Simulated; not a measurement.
# MoS2 (P6_3/mmc): mode 6 B1g against carriers, fitted and tested on a withheld row

The database entry behind the starting cell differs from later determinations by our own check (about 0.3 % long), so it need not match the best structure at ambient conditions.

System: MoS2 (P6_3/mmc), 4 S and 2 Mo in the cell. Cell as run: a = 3.149, b = 3.149, c = 12.090 Å, angles 90.0, 90.0, 120.0°, 6 atoms. From the study “MoS2 (P6_3/mmc): zone-centre modes against carrier density”.

Method: DFT PBE+D3(BJ), scalar-relativistic, plane waves, PAW; PAW set soft_1. Settings shared by all rows: cutoff 420 eV. At 2 and 10 × 10²⁰ cm⁻³ the coarser mesh moves the optical modes by up to 0.02 cm⁻¹, a measure of the error left by the mesh there. The response is adiabatic: the carriers follow the ions at once. Where they cannot, as for a zone-centre mode faster than their scattering, measured shifts differ, and line shapes are not given here. The background stands for dopants without their size, scattering or local bonds, and the cell is that of the neutral crystal, although carriers also change the volume at rest, which would shift the modes as well. In a polar crystal the carriers also screen the field of the longitudinal modes, often the largest effect; only modes without that field are treated here.

Electrons count positive and holes negative; without the LO-TO term; modes are tracked from the neutral crystal by their patterns, and those within 0.3 cm⁻¹ of each other stand once; the cell of the neutral crystal is kept and the atoms are relaxed where symmetry leaves them free; all runs use 30×30×8 k points and Fermi-Dirac smearing of 0.03 eV.

The table, with one value held back:

```tsv
carriers (10²⁰ cm⁻³)	mode 6 B1g (cm⁻¹)
0	62.26
1	62.33
2	?
4	62.51
6	62.63
10	62.85
```

Q: Choose a law, fit it, and give the withheld mode 6 B1g (carriers = 2 10²⁰ cm⁻³).

**Law.** No simple law fixes the shift; it is smooth in the density once the band edge is well sampled, so an empirical parabola is fitted to the doped rows. In symbols, ω = c0 + c1 x + c2 x², x in 10²⁰ cm⁻³, with mode 6 B1g in cm⁻¹.

**Fit.** Least squares on 4 rows gives c0 = 62.2669, c1 = 0.063133 and c2 = -4.7924e-4.

```tsv
carriers (10²⁰ cm⁻³)	computed	fit	computed − fit
1	62.33	62.330	0.000
4	62.51	62.512	-0.002
6	62.63	62.628	0.002
10	62.85	62.850	0.000
```

At x = 3 the slope c1 + 2 c2 x is 0.0603 cm⁻¹ for each 10²⁰ cm⁻³.

**Prediction.** At carriers = 2 10²⁰ cm⁻³ the law predicts 62.391 cm⁻¹. The computed value is 62.39 cm⁻¹, within one unit of its last digit of the prediction. The row lies between fitted rows, so this is an interpolation.

Measured cost of this study's runs, whether or not they are used above (PBE+D3(BJ), MoS2, 6 atoms, cutoff 420 eV), all on 4 threads of Arm Neoverse V2, shared host:

| run | charge | k-mesh | runs | wall time |
| --- | --- | --- | --- | --- |
| cell relaxation | 0 | 12×12×4 | 2 | 11 to 17 s each |
| relaxation of atoms | -0.103847 to 0 | 30×30×8 | 6 | 38 to 74 s each |
| DFPT phonons | -0.103847 to 0 | 24×24×6 to 30×30×8 | 8 | 5.1 to 24 min each |

[Logs are printed without paths, hosts, clocks, repeated set-up lines and the standing remarks that a program may print on its own settings, such as how far it seeks lower states.]

[Hosts, paths, dates, database ids (printed as entryN), source tags and the programs' standing remarks are cut or masked in the printed files.]
